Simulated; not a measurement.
# N_i (4-fold void) in AlN (F-43m), charge −1

Aim: the structure, spin and electronic states of N_i (4-fold void) in AlN (F-43m) with charge −1. The model is a cell of 54 host atoms with 1 N put in.

Main program and level: unnamed code; plane-wave PAW DFT, r2SCAN; relaxation and single points of a defect supercell at fixed charge in a uniform background.

## Step 1: Set-up

The cell holds 55 atoms: 27 Al and 28 N. Cell: a = 9.269 Å, b = 9.269 Å, c = 9.269 Å, α = 60.0°, β = 60.0°, γ = 60.0°. It derives from AlN (space group F-43m). Nearest the centre at fractional (0.250, 0.917, 0.250): N55 at 0.00 Å, Al21 at 1.89 Å, Al19 at 1.89 Å, Al3 at 1.89 Å, Al33 at 1.89 Å, N20 at 2.18 Å, N4 at 2.18 Å, N2 at 2.18 Å. The cell carries charge −1.

Structure file:

```xyz
55
Lattice="0.0000 6.5542 6.5542 6.5542 0.0000 6.5542 6.5542 6.5542 0.0000" Properties=species:S:1:pos:R:3 pbc="T T T"
Al    0.0000    0.0000    0.0000
N     1.0924    1.0924    1.0924
Al    2.1847    2.1847    0.0000
N     3.2771    3.2771    1.0924
Al    4.3695    4.3695    0.0000
N     5.4618    5.4618    1.0924
Al    2.1847    0.0000    2.1847
N     3.2771    1.0924    3.2771
Al    4.3695    2.1847    2.1847
N     5.4618    3.2771    3.2771
Al    6.5542    4.3695    2.1847
N     7.6466    5.4618    3.2771
Al    4.3695    0.0000    4.3695
N     5.4618    1.0924    5.4618
Al    6.5542    2.1847    4.3695
N     7.6466    3.2771    5.4618
Al    8.7389    4.3695    4.3695
N     9.8313    5.4618    5.4618
Al    0.0000    2.1847    2.1847
N     1.0924    3.2771    3.2771
Al    2.1847    4.3695    2.1847
N     3.2771    5.4618    3.2771
Al    4.3695    6.5542    2.1847
N     5.4618    7.6466    3.2771
Al    2.1847    2.1847    4.3695
N     3.2771    3.2771    5.4618
Al    4.3695    4.3695    4.3695
N     5.4618    5.4618    5.4618
Al    6.5542    6.5542    4.3695
N     7.6466    7.6466    5.4618
Al    4.3695    2.1847    6.5542
N     5.4618    3.2771    7.6466
Al    6.5542    4.3695    6.5542
N     7.6466    5.4618    7.6466
Al    8.7389    6.5542    6.5542
N     9.8313    7.6466    7.6466
Al    0.0000    4.3695    4.3695
N     1.0924    5.4618    5.4618
Al    2.1847    6.5542    4.3695
N     3.2771    7.6466    5.4618
Al    4.3695    8.7389    4.3695
N     5.4618    9.8313    5.4618
Al    2.1847    4.3695    6.5542
N     3.2771    5.4618    7.6466
Al    4.3695    6.5542    6.5542
N     5.4618    7.6466    7.6466
Al    6.5542    8.7389    6.5542
N     7.6466    9.8313    7.6466
Al    4.3695    4.3695    8.7389
N     5.4618    5.4618    9.8313
Al    6.5542    6.5542    8.7389
N     7.6466    7.6466    9.8313
Al    8.7389    8.7389    8.7389
N     9.8313    9.8313    9.8313
N     7.6466    3.2771    7.6466
```

The host's dielectric constants go in as inputs: 4.64 for the electrons alone, 8.51 with the ions, computed on the host (DFPT, PBEsol, on the r2SCAN cell), and a cell off the functional's own equilibrium shifts the ionic part.

The cell's shortest repeat is 9.3 Å.

## Step 2: Geometry, r2SCAN

Each atom starts 0.05 Å or so off its site in a random direction: a symmetric start keeps its symmetry, and would miss off-centre moves and Jahn–Teller distortions. Forces are taken at one point at (¼, ¼, ¼). The cell holds 1 electron more than the neutral one, with a uniform background that keeps it neutral on the whole.

Contents of qm1.relax/input.yaml:

```yaml
crystal:
  lattice:
    - [0.0, 2.18472995, 2.18472995]
    - [2.18472995, 0.0, 2.18472995]
    - [2.18472995, 2.18472995, 0.0]
  atoms:
    - { symbol: Al, position: [0.0, 0.0, 0.0] }
    - { symbol: "N", position: [0.25, 0.25, 0.25] }
  supercell: [3, 3, 3]
  defects: [{ interstitial: { symbol: "N", position: [0.25, 0.916667, 0.25] } }]
total_charge: -1
basis:
  ecutwfc: 500
  xc_grid: 2
hamiltonian:
  xc: r2scan
  pseudopotentials: { kind: paw, paw: { folder: soft_1 } }
kpoints:
  mp_grid: { grid: [1, 1, 1], shift: [0.25, 0.25, 0.25] }
scf:
  occupations: { method: fixed }
  max_iter: 100
output:
  forces: true
  charged_corrections: { epsilon: 4.64, static_epsilon: 8.51 }
relax:
  f_tol: 0.02
  max_steps: 80
  random_displacement: { amplitude: 0.05, seed: 5404 }
checkpoint:
  write: "../qm1.relax.run"
  compress: false
  write_wavefunctions: true
  write_every: 100000
```

Run with:

```bash
$ dft run input.yaml --threads 4 --pin off --max-ram 7536MiB --backend cpu --events-out ev --progress --plain --runs-dir out
```

Numbers of over 12 decimals in the logs are rounded to 6 here.

Log:

```text
[... repeated set-up lines and file paths are left out, and long positions are rounded to six places ...]
Engine: dft, x86_64-unknown-linux-gnu
Pseudopotentials: kind: paw
Pseudopotential: Al, paw, valence charge 3, recommended cutoff 500 eV (meta_gga), soft_1/Al.paw
Pseudopotential: N, paw, valence charge 5, recommended cutoff 500 eV (meta_gga), soft_1/N.paw
Functional definition: r2SCAN
  parameter k0 = 0.174
  parameter k1 = 0.065
  parameter a1 = 4.9479
  exchange = r2scan_x(k0 = k0, k1 = k1, a1 = a1)
  correlation = r2scan_c
Crystal: 55 atoms, lattice volume = 563.102 Å³
Basis set: ecut = 500 eV, 14331 PW (Γ), exchange–correlation on 144×144×144 points (8 copies of the dense FFT grid, shifted against one another)
Bands: 166, of which v1, the nominal top of the filled ones, is band 111 counted from 1 (110 counted from 0)
Symmetry: 1 space group operations
k-points: 1
Non-local potential: Al, projectors of the file, l = 0: 2, l = 1: 2, l = 2: 1
Non-local potential: N, projectors of the file, l = 0: 2, l = 1: 2, l = 2: 1
PAW form: soft (Blöchl's): semilocal exchange-correlation on the pseudo side does not see the compensation charge
PAW frozen core: Al, regenerated for the run's functional (the file was generated under x = pbe(κ = 0.804, μ = 0.219515), c = pbe(β = 0.066725))
PAW frozen core: N, regenerated for the run's functional (the file was generated under x = pbe(κ = 0.804, μ = 0.219515), c = pbe(β = 0.066725))
PAW one-centre angular grid: Al, 302 points (default); XC on 160 Gauss nodes
PAW one-centre angular grid: N, 302 points (default); XC on 160 Gauss nodes
Initial density: superposition of atomic densities (chi_scale 0.1, normalization cell, long waves kept (reshape's long-wave potential 0.16 eV rms))
Initial wavefunctions: pseudopotential atomic-orbital guess
Functional: x = r2scan, c = r2scan; τ floored in thin density (d = 2e-4 eV/Å³)
SCF iter   1: F=—  HF=-25456.709673 eV  |F-HF|=—  |Δ(HF+E_count)|=         —  Δρ=1.34e-1  dr2=1.23e2  dr2_τ=1.48e1  ethr=3.10e-3  ⟨swp⟩=5.0  Hψ=541  notcnv=0  defer=53
preconditioner: auto → Resta (q_TF=auto, 2.336 Å⁻¹)  ε∞=3.4  [insulator: Δε(μ)=0.226 eV  Ē_g=15.205 eV  n_scr=112 (ndim 8)  ℏωp=23.3 eV  f_vac=0.000  ε∞_Penn≈3.4]
SCF iter   2: F=—  HF=-25428.171161 eV  |F-HF|=—  |Δ(HF+E_count)|=    2.85e1  Δρ=5.46e-2  dr2=1.22e1  dr2_τ=2.85e0  ethr=3.10e-3  ⟨swp⟩=4.0  Hψ=363  notcnv=0  defer=50
SCF iter   3: F=—  HF=-25431.158369 eV  |F-HF|=—  |Δ(HF+E_count)|=    2.99e0  Δρ=3.97e-2  dr2=7.09e0  dr2_τ=6.84e-1  ethr=3.10e-3  ⟨swp⟩=2.0  Hψ=265  notcnv=0  defer=50
SCF iter   4: F=—  HF=-25430.508210 eV  |F-HF|=—  |Δ(HF+E_count)|=   6.50e-1  Δρ=2.19e-2  dr2=1.73e0  dr2_τ=1.83e-1  ethr=3.10e-3  ⟨swp⟩=2.0  Hψ=207  notcnv=0  defer=51
SCF iter   5: F=—  HF=-25430.565343 eV  |F-HF|=—  |Δ(HF+E_count)|=   5.71e-2  Δρ=1.88e-2  dr2=1.11e0  dr2_τ=6.10e-2  ethr=7.79e-4  ⟨swp⟩=2.0  Hψ=178  notcnv=0  defer=51
SCF iter   6: F=—  HF=-25430.540640 eV  |F-HF|=—  |Δ(HF+E_count)|=   2.47e-2  Δρ=1.02e-2  dr2=4.16e-1  dr2_τ=9.78e-3  ethr=4.99e-4  ⟨swp⟩=2.0  Hψ=117  notcnv=0  defer=50
SCF iter   7: F=—  HF=-25430.632797 eV  |F-HF|=—  |Δ(HF+E_count)|=   9.22e-2  Δρ=2.74e-2  dr2=2.73e0  dr2_τ=1.16e-1  ethr=1.87e-4  ⟨swp⟩=2.0  Hψ=203  notcnv=0  defer=52  recentre
SCF iter   8: F=—  HF=-25430.537991 eV  |F-HF|=—  |Δ(HF+E_count)|=   9.48e-2  Δρ=6.29e-3  dr2=8.70e-2  dr2_τ=3.10e-3  ethr=1.87e-4  ⟨swp⟩=2.0  Hψ=119  notcnv=0  defer=52
SCF iter   9: F=—  HF=-25430.554172 eV  |F-HF|=—  |Δ(HF+E_count)|=   1.62e-2  Δρ=1.79e-2  dr2=1.22e0  dr2_τ=4.61e-2  ethr=3.92e-5  ⟨swp⟩=2.0  Hψ=118  notcnv=0  defer=53  recentre
SCF iter  10: F=—  HF=-25430.559401 eV  |F-HF|=—  |Δ(HF+E_count)|=   5.23e-3  Δρ=1.41e-2  dr2=7.01e-1  dr2_τ=2.57e-2  ethr=3.92e-5  ⟨swp⟩=2.0  Hψ=202  notcnv=0  defer=53
SCF iter  11: F=—  HF=-25430.541961 eV  |F-HF|=—  |Δ(HF+E_count)|=   1.74e-2  Δρ=7.61e-3  dr2=2.24e-1  dr2_τ=7.89e-3  ethr=3.92e-5  ⟨swp⟩=2.0  Hψ=175  notcnv=0  defer=51
SCF iter  12: F=—  HF=-25430.541111 eV  |F-HF|=—  |Δ(HF+E_count)|=   8.50e-4  Δρ=9.87e-3  dr2=3.42e-1  dr2_τ=1.28e-2  ethr=3.92e-5  ⟨swp⟩=2.0  Hψ=117  notcnv=0  defer=50
SCF iter  13: F=—  HF=-25430.537409 eV  |F-HF|=—  |Δ(HF+E_count)|=   3.70e-3  Δρ=5.55e-3  dr2=9.53e-2  dr2_τ=1.37e-3  ethr=3.92e-5  ⟨swp⟩=2.0  Hψ=117  notcnv=0  defer=50
SCF iter  14: F=—  HF=-25430.542170 eV  |F-HF|=—  |Δ(HF+E_count)|=   4.76e-3  Δρ=1.36e-2  dr2=6.17e-1  dr2_τ=2.50e-2  ethr=3.92e-5  ⟨swp⟩=2.0  Hψ=117  notcnv=0  defer=50  recentre
SCF iter  15: F=—  HF=-25430.538356 eV  |F-HF|=—  |Δ(HF+E_count)|=   3.81e-3  Δρ=5.83e-3  dr2=1.25e-1  dr2_τ=6.52e-3  ethr=3.92e-5  ⟨swp⟩=1.0  Hψ=116  notcnv=0  defer=50
SCF iter  16: F=—  HF=-25430.538798 eV  |F-HF|=—  |Δ(HF+E_count)|=   4.42e-4  Δρ=6.36e-3  dr2=1.51e-1  dr2_τ=2.36e-3  ethr=3.92e-5  ⟨swp⟩=2.0  Hψ=117  notcnv=0  defer=50
SCF iter  17: F=—  HF=-25430.537647 eV  |F-HF|=—  |Δ(HF+E_count)|=   1.15e-3  Δρ=4.43e-3  dr2=7.39e-2  dr2_τ=1.39e-3  ethr=3.92e-5  ⟨swp⟩=1.0  Hψ=116  notcnv=0  defer=50
SCF iter  18: F=—  HF=-25430.536625 eV  |F-HF|=—  |Δ(HF+E_count)|=   1.02e-3  Δρ=1.22e-3  dr2=4.60e-3  dr2_τ=9.44e-5  ethr=3.33e-5  ⟨swp⟩=1.0  Hψ=116  notcnv=0  defer=50
SCF iter  19: F=—  HF=-25430.536543 eV  |F-HF|=—  |Δ(HF+E_count)|=   8.26e-5  Δρ=2.75e-3  dr2=2.73e-2  dr2_τ=1.03e-3  ethr=2.07e-6  ⟨swp⟩=1.0  Hψ=116  notcnv=0  defer=50
SCF iter  20: F=—  HF=-25430.536353 eV  |F-HF|=—  |Δ(HF+E_count)|=   1.90e-4  Δρ=1.43e-3  dr2=6.37e-3  dr2_τ=1.80e-4  ethr=2.07e-6  ⟨swp⟩=1.0  Hψ=116  notcnv=0  defer=50
SCF iter  21: F=—  HF=-25430.536298 eV  |F-HF|=—  |Δ(HF+E_count)|=   5.46e-5  Δρ=7.85e-4  dr2=2.16e-3  dr2_τ=8.05e-5  ethr=2.07e-6  ⟨swp⟩=1.0  Hψ=116  notcnv=0  defer=50
SCF iter  22: F=—  HF=-25430.536427 eV  |F-HF|=—  |Δ(HF+E_count)|=   1.29e-4  Δρ=2.90e-3  dr2=2.27e-2  dr2_τ=8.07e-4  ethr=9.73e-7  ⟨swp⟩=2.0  Hψ=117  notcnv=0  defer=50  recentre
SCF iter  23: F=—  HF=-25430.536528 eV  |F-HF|=—  |Δ(HF+E_count)|=   1.01e-4  Δρ=2.75e-3  dr2=2.78e-2  dr2_τ=1.01e-3  ethr=9.73e-7  ⟨swp⟩=1.0  Hψ=116  notcnv=0  defer=50
SCF iter  24: F=—  HF=-25430.536206 eV  |F-HF|=—  |Δ(HF+E_count)|=   3.22e-4  Δρ=1.03e-3  dr2=3.51e-3  dr2_τ=1.12e-4  ethr=9.73e-7  ⟨swp⟩=1.0  Hψ=116  notcnv=0  defer=50
SCF iter  25: F=—  HF=-25430.536185 eV  |F-HF|=—  |Δ(HF+E_count)|=   2.01e-5  Δρ=1.58e-3  dr2=5.93e-3  dr2_τ=2.15e-4  ethr=9.73e-7  ⟨swp⟩=1.0  Hψ=116  notcnv=0  defer=50
SCF iter  26: F=—  HF=-25430.536146 eV  |F-HF|=—  |Δ(HF+E_count)|=   3.98e-5  Δρ=4.66e-4  dr2=4.67e-4  dr2_τ=2.22e-5  ethr=9.73e-7  ⟨swp⟩=1.0  Hψ=116  notcnv=0  defer=50
[...]
relax step  14: F+E_penalty+E_count = -25435.32427893 eV  Δ(F+E_penalty+E_count) = -4.285e-5 eV  max|allowed force component| = 1.608e-2 eV/Å  Δτ_max = 0.0010 Å  (4 SCF iters, accepted)
relax step  15: F+E_penalty+E_count = -25435.32456189 eV  Δ(F+E_penalty+E_count) = -2.830e-4 eV  max|allowed force component| = 3.140e-2 eV/Å  Δτ_max = 0.0100 Å  (6 SCF iters, accepted)
relax step  16: F+E_penalty+E_count = -25435.32539271 eV  Δ(F+E_penalty+E_count) = -8.308e-4 eV  max|allowed force component| = 1.045e-1 eV/Å  Δτ_max = 0.0388 Å  (6 SCF iters, dr2 threshold 8.56e-7 eV, accepted)
relax step  17: F+E_penalty+E_count = -25435.32595281 eV  Δ(F+E_penalty+E_count) = -5.601e-4 eV  max|allowed force component| = 2.460e-1 eV/Å  Δτ_max = 0.0391 Å  (5 SCF iters, dr2 threshold 1.09e-5 eV, accepted)
relax step  18: F+E_penalty+E_count = -25435.32657217 eV  Δ(F+E_penalty+E_count) = -6.194e-4 eV  max|allowed force component| = 5.767e-1 eV/Å  Δτ_max = 0.1203 Å  (6 SCF iters, dr2 threshold 6.05e-5 eV, accepted)
relax step  19: F+E_penalty+E_count = -25435.34038209 eV  Δ(F+E_penalty+E_count) = -1.381e-2 eV  max|allowed force component| = 8.794e-1 eV/Å  Δτ_max = 0.0640 Å  (5 SCF iters, dr2 threshold 1.00e-4 eV, accepted)
relax step  20: F+E_penalty+E_count = -25435.36365488 eV  Δ(F+E_penalty+E_count) = -2.327e-2 eV  max|allowed force component| = 3.721e-1 eV/Å  Δτ_max = 0.0716 Å  (5 SCF iters, dr2 threshold 1.00e-4 eV, accepted)
relax step  21: F+E_penalty+E_count = -25435.36890467 eV  Δ(F+E_penalty+E_count) = -5.250e-3 eV  max|allowed force component| = 1.995e-1 eV/Å  Δτ_max = 0.0316 Å  (4 SCF iters, dr2 threshold 2.48e-5 eV, accepted)
relax step  22: F+E_penalty+E_count = -25435.37836981 eV  Δ(F+E_penalty+E_count) = -9.465e-3 eV  max|allowed force component| = 5.397e-2 eV/Å  Δτ_max = 0.0360 Å  (5 SCF iters, dr2 threshold 7.13e-6 eV, accepted)
relax step  23: F+E_penalty+E_count = -25435.37841430 eV  Δ(F+E_penalty+E_count) = -4.449e-5 eV  max|allowed force component| = 4.326e-2 eV/Å  Δτ_max = 0.0080 Å  (6 SCF iters, accepted)
SCF iter   1: F=—  HF=-25435.379398 eV  |F-HF|=—  |Δ(HF+E_count)|=         —  Δρ=3.89e-4  dr2=6.41e-4  dr2_τ=1.90e-3  ethr=2.38e-6  ⟨swp⟩=4.0  Hψ=330  notcnv=0  defer=53
SCF iter   2: F=—  HF=-25435.379312 eV  |F-HF|=—  |Δ(HF+E_count)|=   8.53e-5  Δρ=2.12e-4  dr2=1.93e-4  dr2_τ=4.37e-6  ethr=2.89e-7  ⟨swp⟩=2.0  Hψ=285  notcnv=0  defer=51
SCF iter   3: F=—  HF=-25435.379278 eV  |F-HF|=—  |Δ(HF+E_count)|=   3.47e-5  Δρ=4.82e-5  dr2=1.09e-5  dr2_τ=2.48e-6  ethr=8.67e-8  ⟨swp⟩=2.0  Hψ=226  notcnv=0  defer=51
SCF iter   4: F=—  HF=-25435.379030 eV  |F-HF|=—  |Δ(HF+E_count)|=   2.48e-4  Δρ=1.66e-5  dr2=9.45e-7  dr2_τ=9.56e-8  ethr=4.92e-9  ⟨swp⟩=2.0  Hψ=226  notcnv=0  defer=51
SCF iter   5: F=—  HF=-25435.379030 eV  |F-HF|=—  |Δ(HF+E_count)|=   4.60e-7  Δρ=4.24e-6  dr2=1.01e-7  dr2_τ=1.32e-8  ethr=4.26e-10  ⟨swp⟩=2.0  Hψ=226  notcnv=0  defer=51
SCF iter   6: F=-25435.379030 eV  HF=-25435.379030 eV  |F-HF|=4.57e-9  |Δ(HF+E_count)|=   5.80e-9  Δρ=1.29e-6  dr2=8.75e-9  dr2_τ=1.48e-9  ethr=4.50e-11  ⟨swp⟩=4.0  Hψ=476  notcnv=0
SCF 24 converged in 6 iterations: F = -25435.379030 eV  dr2 = 8.75e-9
relax step  24: F+E_penalty+E_count = -25435.37903025 eV  Δ(F+E_penalty+E_count) = -6.160e-4 eV  max|allowed force component| = 1.865e-2 eV/Å  Δτ_max = 0.0042 Å  (6 SCF iters, accepted)
NSCF: frozen V_eff on 1 k-points
the band table was solved once a step of the walk had ended and its energy, with any forces and stress, was formed, with the checks that follow a solve (952 applications of the Hamiltonian). They found nothing against the state; [...]
iter 1 solved again at ethr=3.95e-12 eV; its pass at ethr=3.10e-3 eV (dr2=8.76e-9 eV) is discarded
SCF iter   1: F=—  HF=-25435.379030 eV  |F-HF|=—  |Δ(HF+E_count)|=         —  Δρ=1.28e-6  dr2=8.75e-9  dr2_τ=1.48e-9  ethr=3.95e-12  ⟨swp⟩=1.0  Hψ=461  notcnv=0
SCF iter   2: F=-25435.379030 eV  HF=-25435.379030 eV  |F-HF|=2.04e-10  |Δ(HF+E_count)|=   1.17e-9  Δρ=4.66e-7  dr2=1.14e-9  dr2_τ=1.76e-10  ethr=3.94e-12  ⟨swp⟩=3.0  Hψ=392  notcnv=0
SCF 25 converged in 2 iterations: F = -25435.379030 eV  dr2 = 1.14e-9
NSCF: frozen V_eff on 1 k-points
the band table was solved once a step of the walk had ended and its energy, with any forces and stress, was formed, with the checks that follow a solve (639 applications of the Hamiltonian). They found nothing against the state; [...]
SCF converged after 2 iterations
Free energy (F): -25435.379030 eV
Harris-Foulkes:  -25435.379030 eV  (|F-HF|=2.04e-10)
Internal energy: -25435.379030 eV  (E = F + TS)
E sigma→0 (E₀):  -25435.379030 eV
Fermi energy:    8.901124 eV
--- Per-component energies (eV) ---
  E_band       = 353.626331
  E_kinetic    = 4429.324141
  E_local      = -5946.921616  (includes V_loc(G=0)·N_el)
  E_nonlocal   = 1215.883181
  E_hartree    = 2227.420914
  E_xc         = -2672.797042
  E_vxc        = -3285.514145  (∫ρ·V_xc dr)
  E_paw        = -16468.088310  (= ΣΔE_a)
  E_vpaw       = -689.499772  (= ΣTr[D̂ρ^β])
  E_aug_tail   = 0.000051  (compensation charges beyond the density's cutoff)
  E_vtau       = 175.512806  (kinetic-family band-sum trace: ∫τ·v_τ [+ j·A + Jᵃ·Aᵃ] dr)
  E_ewald      = -8217.749615
  E_core_change = -2.450733  (= ΣΔE_core)
  E_smearing   = -0.000000  (= −TS)
  E_closure    = -0.000000  (closes the sum)
  E_deformation_potential = -17.392568  (in the stress; not in F)
  Σ components = -25435.379030   (vs F -25435.379030, Δ=0.00e0)
--- Forces (eV/Å), atoms counted from 1 ---
  atom   1  Al     0.00224911     0.00111285    -0.00205381
  atom   2  N     -0.00178229    -0.00311841     0.00005835
  atom   3  Al    -0.00219857     0.00136738     0.00036172
  atom   4  N      0.00507745     0.00070182     0.00033784
  [... 14 atoms left out ...]
  atom  19  Al     0.00322817     0.01752407    -0.01668479
  atom  20  N     -0.00700122     0.00310824    -0.00135384
  atom  21  Al    -0.00031053    -0.00094206    -0.00178692
  [... 10 atoms left out ...]
  atom  32  N     -0.01072083     0.00132210     0.00935485
  atom  33  Al     0.00852868    -0.00333033     0.00222048
  atom  34  N     -0.00168078     0.00437145     0.00114893
  [... 20 atoms left out ...]
  atom  55  N     -0.00812467    -0.01860707     0.01540851
  max |Σ_I F_I| component: 9.92e-3 eV/Å
--- Charged-cell corrections in eV (Makov–Payne, q = -1.000 e, ε = 8.510) ---
  F (periodic)     = -25435.379030  (uncorrected; the corrections below are reported, never added to it)
  E_corr1          = +0.295917  (monopole, q²α_M/2εL)
  F Makov-Payne    = -25435.083114  (F + E_corr1; no measured alignment; for a localised charge, not one spread in a band: unchecked)
  no potential alignment in this run, which stands beside a crystal: run the host's input off dft write-host-input, and read the two finished runs by dft place-levels (neither reads a slab, a wire or a sheet, whose cell leaves a vacuum)
--- Band table (eV) ---
  k-point 0: bands = ["-10.3140", "-8.7232", "-8.0617", "-7.7279", [... 158 left out ...] "18.5324", "18.7047", "18.9207", "18.9735"]
--- Relaxed structure (24 steps of the walk, 23 accepted, 0 SCFs on fresh bases) ---
  F+E_penalty+E_count = -25435.37903025 eV   max|allowed force component| = 1.865e-2 eV/Å
  atoms:
    - { symbol: Al, position: [-0.003615, 0.009524, -0.004751] }
    - { symbol: N, position: [0.061964, 0.113507, 0.068746] }
    - { symbol: Al, position: [0.026740, -0.018222, 0.315536] }
    - { symbol: N, position: [0.090502, 0.076768, 0.408639] }
    [... 14 atoms left out ...]
    - { symbol: Al, position: [0.311156, 0.054306, -0.010401] }
    - { symbol: N, position: [0.424157, 0.112587, 0.067422] }
    - { symbol: Al, position: [0.341558, -0.018652, 0.314580] }
    [... 10 atoms left out ...]
    - { symbol: N, position: [0.422340, 0.714769, 0.110745] }
    - { symbol: Al, position: [0.325864, 0.655852, 0.358469] }
    - { symbol: N, position: [0.425148, 0.733157, 0.436070] }
    [... 20 atoms left out ...]
    - { symbol: N, position: [0.306510, 0.869728, 0.180523] }
```

Run time: 2.8 min. Hardware: 4 threads of Intel Xeon Platinum 8259CL at 2.50GHz (Skylake/Cascade Lake), shared host; peak memory 1.2 GiB; 10 min of CPU time.

The steps of the relaxation (22 of 24):

| step | energy less that of the first step (eV) | largest force component (eV/Å) |
| --- | --- | --- |
| 1 | 0.0000 | 5.2226 |
| 2 | -2.5532 | 2.6322 |
| 3 | -3.7146 | 1.3124 |
| 4 | -3.9729 | 1.1688 |
| 5 | -4.1024 | 1.7510 |
| 6 | -4.4458 | 1.8726 |
| 8 | -4.7583 | 0.5350 |
| 9 | -4.7718 | 0.3271 |
| 10 | -4.7862 | 0.1033 |
| 11 | -4.7730 | 0.2357 |
| 12 | -4.7880 | 0.0191 |
| 13 | -4.7882 | 0.0173 |
| 14 | -4.7882 | 0.0161 |
| 15 | -4.7885 | 0.0314 |
| 16 | -4.7893 | 0.1045 |
| 17 | -4.7899 | 0.2460 |
| 19 | -4.8043 | 0.8794 |
| 20 | -4.8276 | 0.3721 |
| 21 | -4.8328 | 0.1995 |
| 22 | -4.8423 | 0.0540 |
| 23 | -4.8423 | 0.0433 |
| 24 | -4.8429 | 0.0187 |

Relaxation step 11 was tried and not accepted.

The atoms that moved most (Å, from the sites as typed, ahead of the random displacement, the mean shift of all atoms taken out):

| atom | dx | dy | dz | length |
| --- | --- | --- | --- | --- |
| N55 | -0.766 | -0.087 | 0.063 | 0.774 |
| Al19 | 0.285 | -0.216 | 0.211 | 0.415 |
| N32 | -0.054 | 0.215 | -0.193 | 0.294 |
| Al21 | -0.248 | -0.071 | -0.068 | 0.267 |
| N2 | 0.099 | -0.238 | 0.058 | 0.264 |
| N20 | 0.084 | -0.057 | 0.241 | 0.262 |
| Al3 | -0.239 | 0.056 | 0.056 | 0.252 |
| N16 | 0.022 | 0.055 | -0.182 | 0.191 |

The largest force component ends at 0.0187 eV/Å, within the tolerance of 0.02 eV/Å. The energy fell by 4.84 eV, counted from the randomly displaced start.

Neighbours of N55 at the end:

| atom | distance (Å) |
| --- | --- |
| N32 | 1.525 |
| Al19 | 1.741 |
| Al33 | 1.831 |
| Al3 | 2.175 |
| Al21 | 2.178 |
| N2 | 2.491 |
| N20 | 2.511 |
| N16 | 2.559 |
| N34 | 2.576 |

Among the atoms that came to bonding distance: N32–N55 1.53 Å (from 2.18).

(Part 1 of 2 ends here.)

[Logs are printed without paths, hosts, clocks, repeated set-up lines and the standing remarks that a program may print on its own settings, such as how far it seeks lower states.]

[Hosts, paths, dates, database ids (printed as entryN), source tags and the programs' standing remarks are cut or masked in the printed files.]

[A defect's name tells the site on which it was built; relaxed atoms can leave that site.]

[For some hosts the program warned that the k-mesh of the response run may be too coarse for force constants and the static dielectric constant; such warnings are not shown here.]
